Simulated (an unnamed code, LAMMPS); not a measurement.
# Site preference of a vacancy of Hg in amorphous Hg32S25Se7 (64 atoms)

Aim: make a vacancy of Hg at several sites of amorphous Hg32S25Se7 (64 atoms), relax each, and compare their energies.

Calculated with the unnamed code; Kohn-Sham DFT, PBE, PAW (set soft_1, large core), plane waves.

### Step 1. The starting structure

The cell holds 64 atoms: 32 Hg, 25 S and 7 Se. Its edges and angles: a = 12.097 Å, b = 12.097 Å, c = 12.097 Å, α = 90.0°, β = 90.0°, γ = 90.0°. 64 atoms (32 Hg, 25 S, 7 Se) placed at random at 7.29 g/cm³, melted at 2500 K for 10 ps at fixed volume with the Stillinger-Weber II-VI potential (Zhou et al., Phys. Rev. B 88, 085309 (2013)). Quenched from 2500 K to 300 K at 5 K/ps and fixed volume, held 5 ps.

What the set-up can't give: The quench rate of 5 K/ps is many orders above laboratory rates, so the cell is likely richer in defects and strain than a real sample. The starting topology of bonds comes from the classical model, and needn't be the one that DFT or experiment would give. Only the Γ point is sampled, in a cell whose shortest periodic width is 12 Å. Spin–orbit coupling is left out, which matters for the levels of the heavy elements.

### Step 2. Single point at the start

The forces at the start show how far the geometry lies from a minimum of this functional.

The input, input.yaml:

```yaml
crystal:
  lattice:
    - [12.0967, 0.0, 0.0]
    - [0.0, 12.0967, 0.0]
    - [0.0, 0.0, 12.0967]
  atoms:
    - { symbol: Hg, position: [0.79257, 0.98205, 0.49535] }
    - { symbol: Hg, position: [0.7767, 0.14351, 0.24672] }
    - { symbol: Hg, position: [0.57102, 0.42399, 0.38244] }
    - { symbol: Hg, position: [0.15611, 0.4446, 0.50855] }
    - { symbol: Hg, position: [0.15594, 0.29503, 0.84272] }
    - { symbol: Hg, position: [0.35485, 0.28542, 0.61634] }
    - { symbol: Hg, position: [0.72152, 0.16062, 0.94646] }
    - { symbol: Hg, position: [0.87401, 0.91701, 0.7381] }
    - { symbol: Hg, position: [0.4063, 0.13247, 0.04912] }
    - { symbol: Hg, position: [0.34781, 0.60618, 0.20536] }
    - { symbol: Hg, position: [0.9033, 0.393, 0.04769] }
    - { symbol: Hg, position: [0.70023, 0.6429, 0.93785] }
    - { symbol: Hg, position: [0.5412, 0.37235, 0.07493] }
    - { symbol: Hg, position: [0.53918, 0.85158, 0.80915] }
    - { symbol: Hg, position: [0.32429, 0.93037, 0.32469] }
    - { symbol: Hg, position: [0.27576, 0.87362, 0.95393] }
    - { symbol: Hg, position: [0.20379, 0.27098, 0.24147] }
    - { symbol: Hg, position: [0.0384, 0.64024, 0.04647] }
    - { symbol: Hg, position: [0.40632, 0.67017, 0.55511] }
    - { symbol: Hg, position: [0.03482, 0.59927, 0.74439] }
    - { symbol: Hg, position: [0.4738, 0.00626, 0.6257] }
    - { symbol: Hg, position: [0.07089, 0.13945, 0.58046] }
    - { symbol: Hg, position: [0.59577, 0.88743, 0.15287] }
    - { symbol: Hg, position: [0.20024, 0.88286, 0.63368] }
    - { symbol: Hg, position: [0.06441, 0.08226, 0.02128] }
    - { symbol: Hg, position: [0.33116, 0.56031, 0.88849] }
    - { symbol: Hg, position: [0.04772, 0.70086, 0.39597] }
    - { symbol: Hg, position: [0.55093, 0.41628, 0.72425] }
    - { symbol: Hg, position: [0.98593, 0.91461, 0.21125] }
    - { symbol: Hg, position: [0.8921, 0.39518, 0.39693] }
    - { symbol: Hg, position: [0.7362, 0.65969, 0.56752] }
    - { symbol: Hg, position: [0.84482, 0.3988, 0.71676] }
    - { symbol: S, position: [0.14241, 0.89513, 0.43206] }
    - { symbol: S, position: [0.47145, 0.85805, 0.46338] }
    - { symbol: S, position: [0.2555, 0.08718, 0.9154] }
    - { symbol: S, position: [0.9458, 0.05133, 0.37403] }
    - { symbol: S, position: [0.63627, 0.11198, 0.56954] }
    - { symbol: S, position: [0.56815, 0.54314, 0.55719] }
    - { symbol: S, position: [0.06834, 0.27594, 0.40964] }
    - { symbol: S, position: [0.72777, 0.28426, 0.10365] }
    - { symbol: S, position: [0.89292, 0.55492, 0.89559] }
    - { symbol: S, position: [0.71537, 0.76843, 0.755] }
    - { symbol: S, position: [0.98286, 0.23059, 0.73984] }
    - { symbol: S, position: [0.06919, 0.84826, 0.98196] }
    - { symbol: S, position: [0.09301, 0.30801, 0.05923] }
    - { symbol: S, position: [0.93301, 0.70041, 0.2184] }
    - { symbol: S, position: [0.27696, 0.09825, 0.67315] }
    - { symbol: S, position: [0.60535, 0.04231, 0.30292] }
    - { symbol: S, position: [0.22166, 0.527, 0.06507] }
    - { symbol: S, position: [0.69931, 0.80628, 0.39993] }
    - { symbol: S, position: [0.69417, 0.25461, 0.75668] }
    - { symbol: S, position: [0.36632, 0.12257, 0.26214] }
    - { symbol: S, position: [0.89757, 0.07105, 0.88873] }
    - { symbol: S, position: [0.48097, 0.24637, 0.44662] }
    - { symbol: S, position: [0.54069, 0.50676, 0.91419] }
    - { symbol: S, position: [0.69682, 0.70654, 0.17732] }
    - { symbol: S, position: [0.53694, 0.52609, 0.20579] }
    - { symbol: Se, position: [0.20835, 0.46293, 0.72822] }
    - { symbol: Se, position: [0.93759, 0.55713, 0.54015] }
    - { symbol: Se, position: [0.25362, 0.61332, 0.39583] }
    - { symbol: Se, position: [0.56532, 0.99826, 0.97882] }
    - { symbol: Se, position: [0.05168, 0.80995, 0.77378] }
    - { symbol: Se, position: [0.33707, 0.73973, 0.77494] }
    - { symbol: Se, position: [0.38445, 0.82419, 0.14588] }
kpoints:
  mp_grid: { grid: [1, 1, 1] }
hamiltonian:
  xc: pbe
  pseudopotentials: { kind: paw, core: large, paw: { folder: soft_1 } }
scf:
  occupations: { method: gaussian, width: 0.025 }
output:
  forces: true
```

Started as:

```
dft run input.yaml --threads 4 --pin off --max-ram 8192MiB --backend cpu --events-out ev --progress --plain --runs-dir out
```

Numbers of over 12 decimals in the logs are rounded to 6 here.

The program printed:

```text
[...]
Pseudopotentials: kind: paw
Pseudopotential: Hg, paw, valence charge 12, recommended cutoff 420 eV (normal), soft_1/Hg.paw#standard-large-core
Pseudopotential: S, paw, valence charge 6, recommended cutoff 420 eV (normal), soft_1/S.paw
Pseudopotential: Se, paw, valence charge 6, recommended cutoff 420 eV (normal), soft_1/Se.paw#standard-large-core
[...]
Crystal: 64 atoms, lattice volume = 1770.112 Å³
Basis set: ecut = 420 eV, 34505 PW (Γ), exchange–correlation on 162×162×162 points (8 copies of the dense FFT grid, shifted against one another)
Bands: 352, of which v1, the nominal top of the filled ones, is band 288 counted from 1 (287 counted from 0)
Symmetry: 1 space group operations
Space group: P1 (ITA 1), of the structure as read, at distance tolerance 1.2e-4 Å
k-points: 1
[...]
Initial density: superposition of atomic densities (chi_scale 0.1, normalization cell, long waves kept (reshape's long-wave potential 0.26 eV rms))
Initial wavefunctions: pseudopotential atomic-orbital guess
[...]
SCF iter   1: F=—  HF=-392935.980172 eV  |F-HF|=—  |Δ(HF+E_count)|=         —  Δρ=2.35e-2  dr2=1.47e1  ethr=3.10e-3  ⟨swp⟩=6.0  Hψ=1524  notcnv=0  defer=32
preconditioner: auto → Resta (q_TF=auto, 2.263 Å⁻¹)  ε∞=6.7  [insulator: Δε(μ)=0.102 eV  Ē_g=8.850 eV  σ=0.025 eV  W_gap=1.00  n_scr=340 (ndim 8)  ℏωp=21.2 eV  f_vac=0.062  D(μ)=1.44/eV (n_scr^D=0)  ε∞_Penn≈6.7]
SCF iter   2: F=—  HF=-392933.748223 eV  |F-HF|=—  |Δ(HF+E_count)|=    2.23e0  Δρ=1.64e-2  dr2=1.19e1  ethr=2.56e-3  ⟨swp⟩=2.0  Hψ=476  notcnv=0  defer=54
SCF iter   3: F=—  HF=-392934.192697 eV  |F-HF|=—  |Δ(HF+E_count)|=   4.44e-1  Δρ=1.41e-2  dr2=1.45e1  ethr=2.07e-3  ⟨swp⟩=2.0  Hψ=393  notcnv=0  defer=35
automatic band count: iteration 3 solves 333 bands in place of 352: the levels show a gap, and the empty bands left out lie too high to hold charge; the band table lists the bands solved (type scf.n_extra_bands for more)
SCF iter   4: F=—  HF=-392933.155188 eV  |F-HF|=—  |Δ(HF+E_count)|=    1.04e0  Δρ=6.77e-3  dr2=2.38e0  ethr=2.07e-3  ⟨swp⟩=1.0  Hψ=384  notcnv=0  defer=35
SCF iter   5: F=—  HF=-392933.012330 eV  |F-HF|=—  |Δ(HF+E_count)|=   1.43e-1  Δρ=6.44e-3  dr2=2.79e0  ethr=4.14e-4  ⟨swp⟩=2.0  Hψ=510  notcnv=0  defer=37
[...]
SCF iter  21: F=—  HF=-392932.917255 eV  |F-HF|=—  |Δ(HF+E_count)|=   4.37e-8  Δρ=1.33e-6  dr2=1.04e-7  ethr=6.75e-11  ⟨swp⟩=2.0  Hψ=354  notcnv=0  defer=37
SCF iter  22: F=-392932.917255 eV  HF=-392932.917255 eV  |F-HF|=1.75e-9  |Δ(HF+E_count)|=   1.58e-8  Δρ=7.95e-7  dr2=3.04e-8  ethr=1.74e-11  ⟨swp⟩=4.0  Hψ=945  notcnv=0
SCF 1 converged in 22 iterations: F = -392932.917255 eV  dr2 = 3.04e-8
[...]
SCF converged after 22 iterations
Free energy (F): -392932.917255 eV
Harris-Foulkes:  -392932.917255 eV  (|F-HF|=1.75e-9)
Internal energy: -392932.913300 eV  (E = F + TS)
E sigma→0 (E₀):  -392932.915277 eV
Entropy (-TS):   -0.003955 eV (-0.062 meV/atom)
Fermi energy:    6.172607 eV
--- Per-component energies (eV) ---
[...]
Σ components = -392932.917255   (vs F -392932.917255, Δ=0.00e0)
--- Forces (eV/Å), atoms counted from 1 ---
  atom   1  Hg    -0.74482844    -0.34597855     0.07640543
  atom   2  Hg     0.24414019    -0.46660798     0.85528457
  atom   3  Hg    -0.60893400    -0.30105256    -0.27024836
  atom   4  Hg     0.27839663    -0.36813460    -0.62808983
[...]
atom  64  Se    -0.53053118    -0.51048495    -0.49563163
  max |Σ_I F_I| component: 1.72e-5 eV/Å
```

Elapsed: 17 s, on 4 threads of AMD EPYC 9B14 (Zen 4), shared host; peak memory 2 GiB.

The column dr2 measures how far the density is from self-consistency, as an energy; F and HF (Harris–Foulkes) agree once it is small.

The program notes that potentials were chosen by core size.

The r.m.s. force at the start is 0.49 eV/Å.

### Step 3. Relaxation

With the cell held, the atoms are moved downhill towards a nearby minimum.

The input, input.yaml:

```yaml
crystal:
  lattice:
    - [12.0967, 0.0, 0.0]
    - [0.0, 12.0967, 0.0]
    - [0.0, 0.0, 12.0967]
  atoms:
    [... the 64 atom lines of step 2 ...]
kpoints:
  mp_grid: { grid: [1, 1, 1] }
hamiltonian:
  xc: pbe
  pseudopotentials: { kind: paw, core: large, paw: { folder: soft_1 } }
scf:
  occupations: { method: gaussian, width: 0.025 }
output:
  forces: true
relax:
  f_tol: 0.05
  max_steps: 120
```

The program printed:

```text
[...]
Crystal: 64 atoms, lattice volume = 1770.112 Å³
Basis set: ecut = 420 eV, 34505 PW (Γ), exchange–correlation on 162×162×162 points (8 copies of the dense FFT grid, shifted against one another)
Bands: 352, of which v1, the nominal top of the filled ones, is band 288 counted from 1 (287 counted from 0)
Symmetry: 1 space group operations
[...]
k-points: 1
[...]
SCF iter   1: F=—  HF=-392935.980172 eV  |F-HF|=—  |Δ(HF+E_count)|=         —  Δρ=2.35e-2  dr2=1.47e1  ethr=3.10e-3  ⟨swp⟩=6.0  Hψ=1524  notcnv=0  defer=32
[...]
SCF iter  15: F=—  HF=-392932.917248 eV  |F-HF|=—  |Δ(HF+E_count)|=   4.55e-6  Δρ=3.46e-5  dr2=7.22e-5  ethr=3.01e-8  ⟨swp⟩=2.0  Hψ=303  notcnv=0  defer=56
SCF iter  16: F=-392932.917244 eV  HF=-392932.917249 eV  |F-HF|=5.01e-6  |Δ(HF+E_count)|=   9.72e-7  Δρ=1.61e-5  dr2=1.37e-5  ethr=1.09e-8  ⟨swp⟩=3.0  Hψ=854  notcnv=0
SCF 1 converged in 16 iterations: F = -392932.917244 eV  dr2 = 1.37e-5
[...]
relax step   1: F+E_penalty+E_count = -392932.91724433 eV  Δ(F+E_penalty+E_count) = +0.000e0 eV  max|allowed force component| = 1.440e0 eV/Å  Δτ_max = 0.0000 Å  (16 SCF iters, dr2 threshold 6.25e-5 eV, accepted)
[...]
relax step   2: F+E_penalty+E_count = -392936.10911496 eV  Δ(F+E_penalty+E_count) = -3.192e0 eV  max|allowed force component| = 8.594e-1 eV/Å  Δτ_max = 0.1947 Å  (7 SCF iters, dr2 threshold 1.00e-4 eV, accepted)
[...]
relax step   3: F+E_penalty+E_count = -392937.58192217 eV  Δ(F+E_penalty+E_count) = -1.473e0 eV  max|allowed force component| = 5.808e-1 eV/Å  Δτ_max = 0.1950 Å  (10 SCF iters, dr2 threshold 4.62e-5 eV, accepted)
relax step   4: F+E_penalty+E_count = -392938.65816164 eV  Δ(F+E_penalty+E_count) = -1.076e0 eV  max|allowed force component| = 8.162e-1 eV/Å  Δτ_max = 0.1970 Å  (10 SCF iters, dr2 threshold 1.00e-4 eV, accepted)
relax step   5: F+E_penalty+E_count = -392939.51272438 eV  Δ(F+E_penalty+E_count) = -8.546e-1 eV  max|allowed force component| = 6.981e-1 eV/Å  Δτ_max = 0.1952 Å  (7 SCF iters, dr2 threshold 1.00e-4 eV, accepted)
relax step   6: F+E_penalty+E_count = -392940.42360182 eV  Δ(F+E_penalty+E_count) = -9.109e-1 eV  max|allowed force component| = 1.442e0 eV/Å  Δτ_max = 0.1953 Å  (11 SCF iters, dr2 threshold 1.00e-4 eV, accepted)
relax step   7: F+E_penalty+E_count = -392941.13314016 eV  Δ(F+E_penalty+E_count) = -7.095e-1 eV  max|allowed force component| = 1.051e0 eV/Å  Δτ_max = 0.1948 Å  (7 SCF iters, dr2 threshold 1.00e-4 eV, accepted)
relax step   8: F+E_penalty+E_count = -392941.73735515 eV  Δ(F+E_penalty+E_count) = -6.042e-1 eV  max|allowed force component| = 6.155e-1 eV/Å  Δτ_max = 0.1949 Å  (7 SCF iters, dr2 threshold 1.00e-4 eV, accepted)
relax step   9: F+E_penalty+E_count = -392942.17966115 eV  Δ(F+E_penalty+E_count) = -4.423e-1 eV  max|allowed force component| = 3.765e-1 eV/Å  Δτ_max = 0.1913 Å  (7 SCF iters, dr2 threshold 1.00e-4 eV, accepted)
relax step  10: F+E_penalty+E_count = -392942.68511051 eV  Δ(F+E_penalty+E_count) = -5.054e-1 eV  max|allowed force component| = 7.747e-1 eV/Å  Δτ_max = 0.1958 Å  (8 SCF iters, dr2 threshold 4.86e-5 eV, accepted)
relax step  11: F+E_penalty+E_count = -392943.34019005 eV  Δ(F+E_penalty+E_count) = -6.551e-1 eV  max|allowed force component| = 7.708e-1 eV/Å  Δτ_max = 0.1961 Å  (7 SCF iters, dr2 threshold 1.00e-4 eV, accepted)
relax step  12: F+E_penalty+E_count = -392943.77918860 eV  Δ(F+E_penalty+E_count) = -4.390e-1 eV  max|allowed force component| = 9.957e-1 eV/Å  Δτ_max = 0.1933 Å  (6 SCF iters, dr2 threshold 1.00e-4 eV, accepted)
relax step  13: F+E_penalty+E_count = -392944.17966090 eV  Δ(F+E_penalty+E_count) = -4.005e-1 eV  max|allowed force component| = 2.558e-1 eV/Å  Δτ_max = 0.1967 Å  (6 SCF iters, dr2 threshold 1.00e-4 eV, accepted)
relax step  14: F+E_penalty+E_count = -392944.56091687 eV  Δ(F+E_penalty+E_count) = -3.813e-1 eV  max|allowed force component| = 2.070e-1 eV/Å  Δτ_max = 0.2000 Å  (8 SCF iters, dr2 threshold 4.32e-6 eV, accepted)
relax step  15: F+E_penalty+E_count = -392944.86644800 eV  Δ(F+E_penalty+E_count) = -3.055e-1 eV  max|allowed force component| = 2.291e-1 eV/Å  Δτ_max = 0.1908 Å  (8 SCF iters, dr2 threshold 2.83e-6 eV, accepted)
relax step  16: F+E_penalty+E_count = -392945.10864947 eV  Δ(F+E_penalty+E_count) = -2.422e-1 eV  max|allowed force component| = 1.956e-1 eV/Å  Δτ_max = 0.1950 Å  (6 SCF iters, dr2 threshold 3.44e-5 eV, accepted)
relax step  17: F+E_penalty+E_count = -392945.31938683 eV  Δ(F+E_penalty+E_count) = -2.107e-1 eV  max|allowed force component| = 2.390e-1 eV/Å  Δτ_max = 0.1950 Å  (6 SCF iters, dr2 threshold 2.79e-5 eV, accepted)
relax step  18: F+E_penalty+E_count = -392945.51177437 eV  Δ(F+E_penalty+E_count) = -1.924e-1 eV  max|allowed force component| = 3.229e-1 eV/Å  Δτ_max = 0.1958 Å  (6 SCF iters, dr2 threshold 4.16e-5 eV, accepted)
relax step  19: F+E_penalty+E_count = -392945.67194674 eV  Δ(F+E_penalty+E_count) = -1.602e-1 eV  max|allowed force component| = 2.019e-1 eV/Å  Δτ_max = 0.1922 Å  (6 SCF iters, dr2 threshold 1.00e-4 eV, accepted)
relax step  20: F+E_penalty+E_count = -392945.78608615 eV  Δ(F+E_penalty+E_count) = -1.141e-1 eV  max|allowed force component| = 1.186e-1 eV/Å  Δτ_max = 0.1938 Å  (7 SCF iters, dr2 threshold 1.59e-5 eV, accepted)
relax step  21: F+E_penalty+E_count = -392945.85474991 eV  Δ(F+E_penalty+E_count) = -6.866e-2 eV  max|allowed force component| = 1.169e-1 eV/Å  Δτ_max = 0.1968 Å  (7 SCF iters, dr2 threshold 4.86e-6 eV, accepted)
relax step  22: F+E_penalty+E_count = -392945.90653242 eV  Δ(F+E_penalty+E_count) = -5.178e-2 eV  max|allowed force component| = 1.201e-1 eV/Å  Δτ_max = 0.2000 Å  (7 SCF iters, dr2 threshold 4.72e-6 eV, accepted)
relax step  23: F+E_penalty+E_count = -392945.93621281 eV  Δ(F+E_penalty+E_count) = -2.968e-2 eV  max|allowed force component| = 7.952e-2 eV/Å  Δτ_max = 0.1062 Å  (6 SCF iters, dr2 threshold 1.40e-5 eV, accepted)
relax step  24: F+E_penalty+E_count = -392945.95112913 eV  Δ(F+E_penalty+E_count) = -1.492e-2 eV  max|allowed force component| = 4.662e-2 eV/Å  Δτ_max = 0.0487 Å  (6 SCF iters, dr2 threshold 2.77e-6 eV, accepted)
relax step  25: F+E_penalty+E_count = -392945.95113011 eV  Δ(F+E_penalty+E_count) = -9.835e-7 eV  max|allowed force component| = 4.661e-2 eV/Å  Δτ_max = 0.0000 Å  (4 SCF iters, accepted)
relax step  26: F+E_penalty+E_count = -392945.96252711 eV  Δ(F+E_penalty+E_count) = -1.140e-2 eV  max|allowed force component| = 4.362e-2 eV/Å  Δτ_max = 0.0650 Å  (8 SCF iters, accepted)
relax step  27: F+E_penalty+E_count = -392945.97175111 eV  Δ(F+E_penalty+E_count) = -9.224e-3 eV  max|allowed force component| = 4.133e-2 eV/Å  Δτ_max = 0.0951 Å  (8 SCF iters, accepted)
relax step  28: F+E_penalty+E_count = -392945.97875547 eV  Δ(F+E_penalty+E_count) = -7.004e-3 eV  max|allowed force component| = 5.683e-2 eV/Å  Δτ_max = 0.0647 Å  (8 SCF iters, accepted)
relax step  29: F+E_penalty+E_count = -392945.98595543 eV  Δ(F+E_penalty+E_count) = -7.200e-3 eV  max|allowed force component| = 6.418e-2 eV/Å  Δτ_max = 0.0769 Å  (7 SCF iters, dr2 threshold 2.90e-6 eV, accepted)
relax step  30: F+E_penalty+E_count = -392945.99413511 eV  Δ(F+E_penalty+E_count) = -8.180e-3 eV  max|allowed force component| = 8.649e-2 eV/Å  Δτ_max = 0.0906 Å  (7 SCF iters, dr2 threshold 4.12e-6 eV, accepted)
relax step  31: F+E_penalty+E_count = -392946.00213388 eV  Δ(F+E_penalty+E_count) = -7.999e-3 eV  max|allowed force component| = 9.722e-2 eV/Å  Δτ_max = 0.1025 Å  (7 SCF iters, dr2 threshold 7.48e-6 eV, accepted)
relax step  32: F+E_penalty+E_count = -392946.01111049 eV  Δ(F+E_penalty+E_count) = -8.977e-3 eV  max|allowed force component| = 8.422e-2 eV/Å  Δτ_max = 0.0727 Å  (6 SCF iters, dr2 threshold 9.45e-6 eV, accepted)
relax step  33: F+E_penalty+E_count = -392946.02045222 eV  Δ(F+E_penalty+E_count) = -9.342e-3 eV  max|allowed force component| = 5.137e-2 eV/Å  Δτ_max = 0.0751 Å  (6 SCF iters, dr2 threshold 5.32e-6 eV, accepted)
relax step  34: F+E_penalty+E_count = -392946.03098915 eV  Δ(F+E_penalty+E_count) = -1.054e-2 eV  max|allowed force component| = 5.474e-2 eV/Å  Δτ_max = 0.1510 Å  (9 SCF iters, accepted)
relax step  35: F+E_penalty+E_count = -392946.03927414 eV  Δ(F+E_penalty+E_count) = -8.285e-3 eV  max|allowed force component| = 8.165e-2 eV/Å  Δτ_max = 0.1186 Å  (9 SCF iters, accepted)
relax step  36: F+E_penalty+E_count = -392946.05085727 eV  Δ(F+E_penalty+E_count) = -1.158e-2 eV  max|allowed force component| = 6.174e-2 eV/Å  Δτ_max = 0.0295 Å  (5 SCF iters, dr2 threshold 6.67e-6 eV, accepted)
[...]
relax step  37: F+E_penalty+E_count = -392946.05763934 eV  Δ(F+E_penalty+E_count) = -6.782e-3 eV  max|allowed force component| = 4.333e-2 eV/Å  Δτ_max = 0.0452 Å  (8 SCF iters, accepted)
SCF converged after 8 iterations
Free energy (F): -392946.057639 eV
[...]
Internal energy: -392946.057639 eV  (E = F + TS)
E sigma→0 (E₀):  -392946.057639 eV
Fermi energy:    6.302065 eV
[...]
Σ components = -392946.057639   (vs F -392946.057639, Δ=0.00e0)
--- Forces (eV/Å), atoms counted from 1 ---
  atom   1  Hg    -0.02132595    -0.01299371    -0.00253645
  atom   2  Hg     0.00495824    -0.00575103    -0.01226557
  atom   3  Hg    -0.00542057     0.00792325     0.00841519
  atom   4  Hg     0.00789183     0.01252474    -0.00062005
[...]
atom  64  Se    -0.01738381    -0.00719378     0.00303227
  max |Σ_I F_I| component: 1.32e-5 eV/Å
--- Relaxed structure (37 steps of the walk, 37 accepted, 0 SCFs on fresh bases) ---
  F+E_penalty+E_count = -392946.05763934 eV   max|allowed force component| = 4.333e-2 eV/Å
  atoms:
    - { symbol: Hg, position: [0.743037, 0.985349, 0.411085] }
    - { symbol: Hg, position: [0.826897, 0.166523, 0.192763] }
    - { symbol: Hg, position: [0.512254, 0.409935, 0.402044] }
    - { symbol: Hg, position: [0.174860, 0.428469, 0.438047] }
[...]
- { symbol: Se, position: [0.393965, 0.804750, 0.128664] }
```

Wall time 4.9 min (4 threads); peak memory 2.1 GiB; 18 min of CPU time.

The relaxation converged after 37 steps, 13.1 eV below its start, with a largest force component of 0.043 eV/Å.

[end of part 1 of 2]

[Logs are printed without paths, hosts, clocks, repeated set-up lines and the standing remarks that a program may print on its own settings, such as how far it seeks lower states.]

[Hosts, paths, dates, database ids (printed as entryN), source tags and the programs' standing remarks are cut or masked in the printed files.]
